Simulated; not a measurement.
# Angle-resolved view of bilayer ZrBr, part 2 of 4

How far below the vacuum do the levels of bilayer ZrBr lie, and where along the normal do they sit?

DFT, r2SCAN, plane-wave PAW, default files, scalar-relativistic (the session's first sound run).

So far. Step 2 (The crystal that the slab is cut from): The DOS rests on a finite mesh, so a small value at the Fermi level is uncertain. At the Fermi level the DOS is 0.28 states/eV a cell, and on the broadened curves Zr 4d holds 95 % of the total there.

### 3. Relaxation

System of this step: ZrBr. The cell holds 8 atoms: 4 Br and 4 Zr. Its edges and angles: a = 3.531 Å, b = 3.531 Å, c = 30.767 Å, α = 90.0°, β = 90.0°, γ = 60.2°. It derives from ZrBr. How the cell was made: sheets cut from a layered crystal; 2 sheets. Regions: L1, 1 atom (1 Br); L2, 1 atom (1 Zr); L3, 1 atom (1 Zr); mid, 2 atoms (2 Br); rest, 3 atoms (2 Zr and 1 Br). Vacuum lies along c.

Levels and vacuum steps follow bond lengths, so the atoms are relaxed first. A dispersion term is on, which sets the spacing of the sheets.

The input, input.yaml:

```yaml
crystal:
  lattice:
    - [3.531209002, 0.0, 0.0]
    - [1.753472493, 3.065089106, 0.0]
    - [0.0, 0.0, 30.7671903649]
  atoms:
    - { symbol: Br, position: [0.33764901, 0.33764901, 0.756233835] }
    - { symbol: Zr, position: [0.003549747, 0.003549747, 0.694994906] }
    - { symbol: Zr, position: [0.669137653, 0.669137653, 0.61916964] }
    - { symbol: Br, position: [0.335038389, 0.33503839, 0.557930711] }
    - { symbol: Br, position: [0.780086543, 0.780086543, 0.442069289] }
    - { symbol: Zr, position: [0.44598728, 0.44598728, 0.38083036] }
    - { symbol: Zr, position: [0.111575186, 0.111575186, 0.305005094] }
    - { symbol: Br, position: [0.777475923, 0.777475923, 0.243766165] }
kpoints:
  mp_grid: { grid: [10, 10, 1] }
scf:
  occupations: { method: fermi_dirac, width: 0.05 }
  n_extra_bands: 8
hamiltonian:
  xc: r2scan
  pseudopotentials: { kind: paw }
  dispersion: d3bj
output:
  forces: true
  write_potential: true
  volumetric_format: []
relax:
  f_tol: 0.03
  max_steps: 45
  cell: { fix: [c, alpha, beta] }
```

Launch:

```sh
dft run input.yaml --threads 4 --pin off --max-ram 8192MiB --backend cpu --events-out ev --progress --plain --runs-dir out
```

Numbers of over 12 decimals in the logs are rounded to 6 here.

Output:

```text
Warning: the engine holds no damping parameters fitted to this dispersion correction and functional, so the run takes those fitted to r2scan beside the three-body term, which d3bj leaves out (hamiltonian.dispersion, under Limitations)
[...]
Crystal: 8 atoms, lattice volume = 333.008 Å³
Basis set: ecut = 500 eV, 8513 PW (Γ), exchange–correlation on 108×108×900 points (64 copies of the dense FFT grid, shifted against one another)
Bands: 46, of which v1, the nominal top of the filled ones, is band 38 counted from 1 (37 counted from 0)
Symmetry: 4 space group operations
[...]
k-points: 31 of 100
[...]
SCF iter   1: F=—  HF=-27962.042398 eV  |F-HF|=—  |Δ(HF+E_count)|=         —  Δρ=5.66e-3  dr2=2.61e-1  dr2_τ=5.04e-2  ethr=1.77e-3  ⟨swp⟩=8.4  Hψ=6288  notcnv=0
[...]
SCF iter   9: F=-27962.183049 eV  HF=-27962.183049 eV  |F-HF|=3.88e-8  |Δ(HF+E_count)|=   3.62e-7  Δρ=2.64e-6  dr2=1.51e-8  dr2_τ=1.53e-9  ethr=1.32e-10  ⟨swp⟩=10.8  Hψ=11314  notcnv=0
SCF 1 converged in 9 iterations: F = -27962.183049 eV  dr2 = 1.51e-8
[...]
relax step   1: F+E_penalty+E_count = -27962.18304887 eV  Δ(F+E_penalty+E_count) = +0.000e0 eV  max|allowed force component| = 4.350e-2 eV/Å  Δτ_max = 0.0000 Å  P = -0.554 GPa  Ω = 333.008 Å³  fix = [c, alpha, beta]  reactions: c -0.416 GPa; alpha +0.006, beta +0.006 GPa/rad  (9 SCF iters, dr2 threshold 1.00e-7 eV, accepted)
Crystal: 8 atoms, lattice volume = 321.794 Å³
Basis set: ecut = 500 eV, 8205 PW (Γ), exchange–correlation on 108×108×900 points (64 copies of the dense FFT grid, shifted against one another)
[...]
iter 1 solved again at ethr=8.76e-4 eV; its pass at ethr=3.10e-3 eV (dr2=6.66e-1 eV) is discarded
[...]
SCF iter  10: F=-27962.171970 eV  HF=-27962.171970 eV  |F-HF|=3.59e-8  |Δ(HF+E_count)|=   7.01e-9  Δρ=3.83e-6  dr2=8.26e-8  dr2_τ=1.93e-9  ethr=1.05e-9  ⟨swp⟩=10.7  Hψ=10611  notcnv=0
SCF 2 converged in 10 iterations: F = -27962.171970 eV  dr2 = 8.26e-8
relax step   2: F+E_penalty+E_count = -27962.17197043 eV  Δ(F+E_penalty+E_count) = +1.108e-2 eV  max|allowed force component| = 1.248e-1 eV/Å  Δτ_max = 0.1868 Å  P = +0.648 GPa  Ω = 321.794 Å³  energy of the carried Pulay correction = +2.259e-3 eV  fix = [c, alpha, beta]  (10 SCF iters, dr2 threshold 8.00e-7 eV, rejected (line search))
Crystal: 8 atoms, lattice volume = 329.113 Å³
Basis set: ecut = 500 eV, 8329 PW (Γ), exchange–correlation on 108×108×900 points (64 copies of the dense FFT grid, shifted against one another)
[...]
SCF iter  12: F=-27962.197949 eV  HF=-27962.197949 eV  |F-HF|=6.18e-11  |Δ(HF+E_count)|=  4.47e-10  Δρ=8.38e-8  dr2=1.24e-11  dr2_τ=2.30e-12  ethr=1.00e-12  ⟨swp⟩=8.0  Hψ=7829  notcnv=0
SCF 3 converged in 12 iterations: F = -27962.197949 eV  dr2 = 1.24e-11
relax step   3: F+E_penalty+E_count = -27962.19794943 eV  Δ(F+E_penalty+E_count) = -1.490e-2 eV  max|allowed force component| = 7.918e-2 eV/Å  Δτ_max = 0.0910 Å  P = +0.121 GPa  Ω = 329.113 Å³  energy of the carried Pulay correction = +7.759e-4 eV  fix = [c, alpha, beta]  reactions: c +0.221 GPa; alpha -0.020, beta -0.020 GPa/rad  (12 SCF iters, accepted)
[...]
relax step   4: F+E_penalty+E_count = -27962.20139575 eV  Δ(F+E_penalty+E_count) = -3.446e-3 eV  max|allowed force component| = 1.023e-2 eV/Å  Δτ_max = 0.0573 Å  P = -0.052 GPa  Ω = 329.399 Å³  energy of the carried Pulay correction = +7.186e-4 eV  fix = [c, alpha, beta]  reactions: c -0.061 GPa; alpha -0.034, beta -0.034 GPa/rad  (9 SCF iters, dr2 threshold 3.92e-7 eV, accepted)
[...]
relax step   5: F+E_penalty+E_count = -27962.20256907 eV  Δ(F+E_penalty+E_count) = -1.173e-3 eV  max|allowed force component| = 3.794e-3 eV/Å  Δτ_max = 0.0368 Å  P = -0.009 GPa  Ω = 329.163 Å³  energy of the carried Pulay correction = +7.660e-4 eV  fix = [c, alpha, beta]  reactions: c -0.020 GPa; alpha -0.038, beta -0.038 GPa/rad  (10 SCF iters, dr2 threshold 6.67e-9 eV, accepted)
[...]
relax step   6: F+E_penalty+E_count = -27962.20728023 eV  Δ(F+E_penalty+E_count) = -4.711e-3 eV  max|allowed force component| = 1.329e-2 eV/Å  Δτ_max = 0.1976 Å  P = +0.032 GPa  Ω = 328.883 Å³  energy of the carried Pulay correction = +8.220e-4 eV  fix = [c, alpha, beta]  reactions: c +0.005 GPa; alpha -0.042, beta -0.042 GPa/rad  (13 SCF iters, accepted)
[...]
relax step   7: F+E_penalty+E_count = -27962.20682701 eV  Δ(F+E_penalty+E_count) = +4.532e-4 eV  max|allowed force component| = 1.751e-2 eV/Å  Δτ_max = 0.1036 Å  P = -0.043 GPa  Ω = 329.365 Å³  energy of the carried Pulay correction = +7.254e-4 eV  fix = [c, alpha, beta]  (10 SCF iters, dr2 threshold 7.28e-9 eV, rejected (line search))
[...]
relax step   8: F+E_penalty+E_count = -27962.20758971 eV  Δ(F+E_penalty+E_count) = -3.095e-4 eV  max|allowed force component| = 4.892e-3 eV/Å  Δτ_max = 0.0423 Å  P = -0.019 GPa  Ω = 329.230 Å³  energy of the carried Pulay correction = +7.525e-4 eV  fix = [c, alpha, beta]  reactions: c -0.030 GPa; alpha -0.015, beta -0.015 GPa/rad  (12 SCF iters, accepted)
[...]
SCF iter   1: F=—  HF=-27962.206849 eV  |F-HF|=—  |Δ(HF+E_count)|=         —  Δρ=2.06e-5  dr2=1.39e-7  dr2_τ=1.43e-6  ethr=2.97e-7  ⟨swp⟩=4.6  Hψ=11136  notcnv=0
eigensolver tolerance schedule: the retry pair's looser diagonalisation over-reported the residual by 1620.58 of it (diagonalisation noise at 0.18 of the residual, at the tolerance the schedule requests for it); recorded, not acted on — ethr = c·dr2/N_el stays at c = 1.0e-1
[...]
SCF iter   2: F=—  HF=-27962.206839 eV  |F-HF|=—  |Δ(HF+E_count)|=   1.02e-5  Δρ=1.50e-6  dr2=2.67e-8  dr2_τ=2.30e-9  ethr=1.83e-10  ⟨swp⟩=3.8  Hψ=3929  notcnv=0
[...]
SCF iter   5: F=-27962.206839 eV  HF=-27962.206839 eV  |F-HF|=4.37e-11  |Δ(HF+E_count)|=  1.09e-11  Δρ=9.87e-8  dr2=3.36e-11  dr2_τ=4.37e-12  ethr=1.00e-12  ⟨swp⟩=8.4  Hψ=9528  notcnv=0
SCF 9 converged in 5 iterations: F = -27962.206839 eV  dr2 = 3.36e-11
relax step   9: F+E_penalty+E_count = -27962.20683878 eV  Δ(F+E_penalty+E_count) = +7.509e-4 eV  max|allowed force component| = 4.887e-3 eV/Å  Δτ_max = 0.0000 Å  P = -0.019 GPa  Ω = 329.230 Å³  fix = [c, alpha, beta]  reactions: c -0.029 GPa; alpha -0.015, beta -0.015 GPa/rad  stress off target by 1.61e-2 GPa on what of the cell is left free  SCF on the basis re-selected at this cell (its energy is not comparable with the rows above)  (5 SCF iters)
basis re-selected at this cell: Δ(F+E_penalty+E_count) = +7.509e-4 eV, ΔP = -0.001 GPa vs the last step (what re-selecting the basis moved, of the pressure what is left beyond the Pulay correction that the steps carried, after the strain that the cell walked since its last selection, with what the two solves' SCF thresholds leave and, on support functions, any second-order correction that the steps lacked; it is no m [...]
WARN: The output density's exchange-correlation potential varies sharply where the density is thin. Do not read a vacuum level from v_tot or v_xc, or from such a field of the output density. On a cell that repeats whose density bears no net charge and no dipole along the vacuum's axis use v_es (v_loc + v_h of the components); under efield.dipole_correction with no amplitude use v_es + v_field, which holds any externa [...]
SCF converged after 5 iterations
Free energy (F): -27962.206839 eV
[...]
Internal energy: -27962.197552 eV  (E = F + TS)
E sigma→0 (E₀):  -27962.202195 eV
Entropy (-TS):   -0.009287 eV (-1.161 meV/atom)
Fermi energy:    4.957572 eV
[...]
--- Forces (eV/Å), atoms counted from 1 ---
  atom   1  Br     0.00282396     0.00163789    -0.00209460
  atom   2  Zr    -0.00042433    -0.00024611    -0.00145716
  atom   3  Zr     0.00312469     0.00181231     0.00225599
  atom   4  Br    -0.00488653    -0.00283417    -0.00107599
  atom   5  Br     0.00488653     0.00283417     0.00107599
  atom   6  Zr    -0.00312469    -0.00181231    -0.00225599
  atom   7  Zr     0.00042433     0.00024611     0.00145716
  atom   8  Br    -0.00282396    -0.00163789     0.00209460
  max |Σ_I F_I| component: 0.00e0 eV/Å
--- Stress (GPa, compression-positive) ---
       -0.014032       0.001201       0.021790
        0.001201      -0.015406       0.012638
        0.021790       0.012638      -0.028904
  P = ⅓ Tr σ = -0.0194 GPa (-0.194 kbar)
--- Band table (eV; the first three rows and the last of 31) ---
  k-point 0: bands = [... 34 lower, 2.8275, 3.0522, 5.0493, 5.0581, 5.0581, 5.0670, 5.6363, 5.6385, ... 4 higher]
  k-point 1: bands = [... 34 lower, 2.8950, 3.0433, 4.7463, 4.7601, 5.0887, 5.0952, 5.6024, 5.6734, ... 4 higher]
  k-point 2: bands = [... 34 lower, 3.0102, 3.0424, 4.1969, 4.2211, 5.2752, 5.2796, 5.5051, 5.6090, ... 4 higher]
  k-point 30: bands = [... 34 lower, 3.4527, 3.4552, 3.4634, 3.5503, 5.0640, 5.0756, 5.7200, 5.7574, ... 4 higher]
--- Relaxed structure (8 steps of the walk, 6 accepted, 1 SCFs on fresh bases) ---
  F+E_penalty+E_count = -27962.20683878 eV   max|allowed force component| = 4.887e-3 eV/Å   (the final SCF, on the basis selected at the relaxed cell)
  cell:  # Å, volume = 329.2300 Å³
    - [3.515625, 0.00785024, 0]
    - [1.752548, 3.047664, 0]
    - [0, 0, 30.7671903649]
  atoms:
    - { symbol: Br, position: [0.389242, 0.389242, 0.751753] }
    - { symbol: Zr, position: [0.056149, 0.056149, 0.690432] }
    - { symbol: Zr, position: [0.723102, 0.723102, 0.614558] }
    - { symbol: Br, position: [0.390154, 0.390154, 0.553364] }
    - { symbol: Br, position: [0.724970, 0.724970, 0.446636] }
    - { symbol: Zr, position: [0.392023, 0.392023, 0.385442] }
    - { symbol: Zr, position: [0.058976, 0.058976, 0.309568] }
    - { symbol: Br, position: [0.725883, 0.725883, 0.248247] }
```

The job ended after 3.3 min (4 threads of Arm Neoverse V1, shared host; peak memory 1.6 GiB; 13 min of CPU time).

The steps of the relaxation:

```tsv
step	energy less that of the first step (eV)	largest force component (eV/Å)	pressure (GPa)	volume (Å³)
1	0.0000	0.0435	-0.55	333.01
2	0.0111	0.1248	0.65	321.79
3	-0.0149	0.0792	0.12	329.11
4	-0.0183	0.0102	-0.05	329.40
5	-0.0195	0.0038	-0.01	329.16
6	-0.0242	0.0133	0.03	328.88
7	-0.0238	0.0175	-0.04	329.37
8	-0.0245	0.0049	-0.02	329.23
9*	-0.0238	0.0049	-0.02	329.23
```

Relaxation steps marked * repeat the geometry before them on a plane-wave basis chosen anew for their cell, so energy and pressure can jump there. Relaxation steps 2, 7 were tried and not accepted.

Forces are held to the 4 operations that the run works with; a distortion that breaks them can't arise in this run.

```tsv
cell as run	before	after	change
a (Å)	3.531	3.516	-0.4 %
b (Å)	3.531	3.516	-0.4 %
γ (°)	60.23	59.97	-0.4 %
```

The atoms that moved most (Å, along periodic axes as changes of fractional coordinates times the final cell, across vacuum about the mean position):

```tsv
atom	dx	dy	dz	length
Br4	0.290	0.168	-0.141	0.364
Br5	-0.290	-0.168	0.141	0.364
Zr6	-0.284	-0.165	0.142	0.358
Zr3	0.284	0.165	-0.142	0.358
Zr7	-0.277	-0.161	0.140	0.350
Zr2	0.277	0.161	-0.140	0.350
Br8	-0.272	-0.158	0.138	0.343
Br1	0.272	0.158	-0.138	0.343
```

Numbers from this step:

| Property | Result |
| --- | --- |
| free energy | -27962.2068 eV |
| energy at zero smearing | -27962.2022 eV |
| smearing term TS | 0.009287 eV |
| Fermi energy | 4.958 eV |
| pressure | -0.01945 GPa |
| work function, upper face | 3.515 eV |
| work function, lower face | 3.515 eV |

The relaxation ends with a largest force component of 0.0049 eV/Å.

### 4. Bands by layer

The main run: bands along the zone's path, each state's share in the top and middle regions, the DOS and the planar potential.

The input, input.yaml:

```yaml
crystal:
  lattice:
    - [3.5156245476, 0.007850241, 0.0]
    - [1.7525478171, 3.0476636519, 0.0]
    - [0.0, 0.0, 30.7671903649]
  atoms:
    - { symbol: Br, position: [0.389242213, 0.3892422131, 0.7517528903] }
    - { symbol: Zr, position: [0.0561491251, 0.0561491253, 0.6904321492] }
    - { symbol: Zr, position: [0.7231023108, 0.7231023109, 0.6145580131] }
    - { symbol: Br, position: [0.3901544416, 0.3901544417, 0.5533640915] }
    - { symbol: Br, position: [0.7249704912, 0.7249704913, 0.4466359085] }
    - { symbol: Zr, position: [0.3920226219, 0.3920226221, 0.3854419869] }
    - { symbol: Zr, position: [0.0589758076, 0.0589758077, 0.3095678508] }
    - { symbol: Br, position: [0.7258827197, 0.7258827199, 0.2482471097] }
kpoints:
  mp_grid: { grid: [12, 12, 1] }
scf:
  occupations: { method: fermi_dirac, width: 0.05 }
  n_extra_bands: 8
hamiltonian:
  xc: r2scan
  pseudopotentials: { kind: paw }
output:
  forces: true
  write_potential: true
  volumetric_format: []
  efg: { contact_densities: true }
  dos:
    projected: true
    de: 0.05
    e_range: [-30, 12]
    method: { smearing: { sigma: 0.15, scheme: gaussian } }
  eigenstates:
    kpoints:
      - [0.5, 0.0, 0.0]
      - [0.45833333, 0.0, 0.0]
      - [0.41666667, 0.0, 0.0]
      - [0.375, 0.0, 0.0]
      - [0.33333333, 0.0, 0.0]
      - [0.29166667, 0.0, 0.0]
      # [... 38 more points ...]
      - [0.04545455, -0.04545455, 0.0]
      - [0.02272727, -0.02272727, 0.0]
    e_range: [-8.0, 4.0]
    unfold:
      supercell_matrix: [[1, 0, 0], [0, 1, 0], [0, 0, 1]]
      layers:
        axis: 3
        edges: [0.113758, 0.342918, 0.450424, 0.549576, 0.657082, 0.886242]
```

Output:

```text
[...]
Crystal: 8 atoms, lattice volume = 329.230 Å³
Basis set: ecut = 500 eV, 8321 PW (Γ), exchange–correlation on 108×108×900 points (64 copies of the dense FFT grid, shifted against one another)
Bands: 46, of which v1, the nominal top of the filled ones, is band 38 counted from 1 (37 counted from 0)
Symmetry: 4 space group operations
[...]
k-points: 43 of 144
[...]
SCF iter   1: F=—  HF=-27960.793887 eV  |F-HF|=—  |Δ(HF+E_count)|=         —  Δρ=5.66e-3  dr2=2.36e-1  dr2_τ=5.15e-2  ethr=1.77e-3  ⟨swp⟩=8.4  Hψ=8939  notcnv=0
[...]
SCF iter   9: F=-27960.945234 eV  HF=-27960.945234 eV  |F-HF|=4.73e-10  |Δ(HF+E_count)|=   2.71e-7  Δρ=2.65e-6  dr2=5.67e-8  dr2_τ=2.54e-9  ethr=1.32e-10  ⟨swp⟩=14.1  Hψ=17754  notcnv=0
SCF 1 converged in 9 iterations: F = -27960.945234 eV  dr2 = 5.67e-8
[...]
NSCF: frozen V_eff on 46 k-points
[...]
SCF converged after 9 iterations
Free energy (F): -27960.945234 eV
[...]
Internal energy: -27960.935171 eV  (E = F + TS)
E sigma→0 (E₀):  -27960.940202 eV
Entropy (-TS):   -0.010063 eV (-1.258 meV/atom)
Fermi energy:    4.957708 eV
[...]
--- Forces (eV/Å), atoms counted from 1 ---
  atom   1  Br     0.00274017     0.00158928     0.03497434
  atom   2  Zr    -0.00027170    -0.00015758     0.02209616
  atom   3  Zr     0.00296835     0.00172163     0.01787212
  atom   4  Br    -0.00479486    -0.00278099     0.00131622
  atom   5  Br     0.00479486     0.00278099    -0.00131622
  atom   6  Zr    -0.00296835    -0.00172163    -0.01787212
  atom   7  Zr     0.00027170     0.00015758    -0.02209616
  atom   8  Br    -0.00274017    -0.00158928    -0.03497434
  max |Σ_I F_I| component: 1.39e-17 eV/Å
[...]
atom   1  Br V_zz =    +4.811972   η = 0.0126   by run symmetry: allowed
            electrostatic potential = -4904.256498 V   contact ρ = 292999.753111 e/Å³
  atom   2  Zr V_zz =    -1.213749   η = 0.0030   by run symmetry: allowed
            electrostatic potential = -5916.901775 V   contact ρ = 490163.480770 e/Å³
  atom   3  Zr V_zz =    -1.211817   η = 0.0200   by run symmetry: allowed
            electrostatic potential = -5916.906204 V   contact ρ = 490163.446050 e/Å³
  atom   4  Br V_zz =    +4.501750   η = 0.0154   by run symmetry: allowed
            electrostatic potential = -4904.240353 V   contact ρ = 293000.231493 e/Å³
  atom   5  Br V_zz =    +4.501750   η = 0.0154   by run symmetry: allowed
            electrostatic potential = -4904.240353 V   contact ρ = 293000.231493 e/Å³
  atom   6  Zr V_zz =    -1.211817   η = 0.0200   by run symmetry: allowed
            electrostatic potential = -5916.906204 V   contact ρ = 490163.446050 e/Å³
  atom   7  Zr V_zz =    -1.213749   η = 0.0030   by run symmetry: allowed
            electrostatic potential = -5916.901775 V   contact ρ = 490163.480770 e/Å³
  atom   8  Br V_zz =    +4.811972   η = 0.0126   by run symmetry: allowed
            electrostatic potential = -4904.256498 V   contact ρ = 292999.753111 e/Å³
--- Band table (eV; the first three rows and the last of 43) ---
  k-point 0: bands = [... 34 lower, 2.8276, 3.0524, 5.0495, 5.0583, 5.0583, 5.0672, 5.6366, 5.6389, ... 4 higher]
  k-point 1: bands = [... 34 lower, 2.8770, 3.0460, 4.8290, 4.8411, 5.0745, 5.0817, 5.6168, 5.6658, ... 4 higher]
  k-point 2: bands = [... 34 lower, 2.9744, 3.0379, 4.3796, 4.4004, 5.1959, 5.2004, 5.5405, 5.6617, ... 4 higher]
  k-point 42: bands = [... 34 lower, 3.4530, 3.4555, 3.4636, 3.5505, 5.0642, 5.0758, 5.7202, 5.7576, ... 4 higher]
```

Elapsed: 47 s, on 4 threads; peak memory 1.8 GiB; 3 min of CPU time.

This step gave:

- free energy: -27960.9452 eV
- energy at zero smearing: -27960.9402 eV
- smearing term TS: 0.01006 eV
- DOS at the Fermi level: 1.450 states/eV/cell

A(k,E), total over k along the path and E. Zero: Fermi level.

Ten even steps from '_' (0.1 eV⁻¹) to '@' (12.7 eV⁻¹), each cell a mean:
```
....--++++--::--::::==++==::..__..--..____________----::::--
--::..____::==****--..____::::--::__________________..::++**
__________::::____::__________________________________::..__
________::..________::..____________________________::______
__..::--..____________::::....______........____..::________
++--..__________________..::==****++++++++++**++::__________
__::------::::::::::::------..______..........::------::::::
..::::::..............::::::::..::::--::::::::----::........
........::::::::::::::::......::..________________..::::::::
______________....______________________________________....
____________________________________________________________
____________::==--..____________________________________::==
______..--**%%@@@@##++::____________________________--**@@@@
----++++--::--__..==..==++==----..________________======::__
==--..____--______..--____::--==++--__________..==::..--____
________::..________--..________..==--......::++::__==______
====----==__________..==::--======++%%##++**@@++--==::______
::::--++--..........::++++--::::::..::++::++----++**::......
____..==::::......::--::==____________::@@==..::++::::::....
__..==......::::::......::--________--++--++**==........::::
++++..______........______--++++++++==..______________......
..__________________________..::..__________________________
```
Columns: k along the path (Å⁻¹) from 0 to 3.85 (not evenly spaced); rows upwards: E (eV) from -7.7 to 0.562.

(Continued in part 3 of 4.)

[Logs are printed without paths, hosts, clocks, repeated set-up lines and the standing remarks that a program may print on its own settings, such as how far it seeks lower states.]

[Hosts, paths, dates, database ids (printed as entryN), source tags and the programs' standing remarks are cut or masked in the printed files.]

[Maps of the electrostatic potential energy from the program leave out the sawtooth potential of an applied field or a dipole correction, so their vacuum need not be flat; work functions include it.]
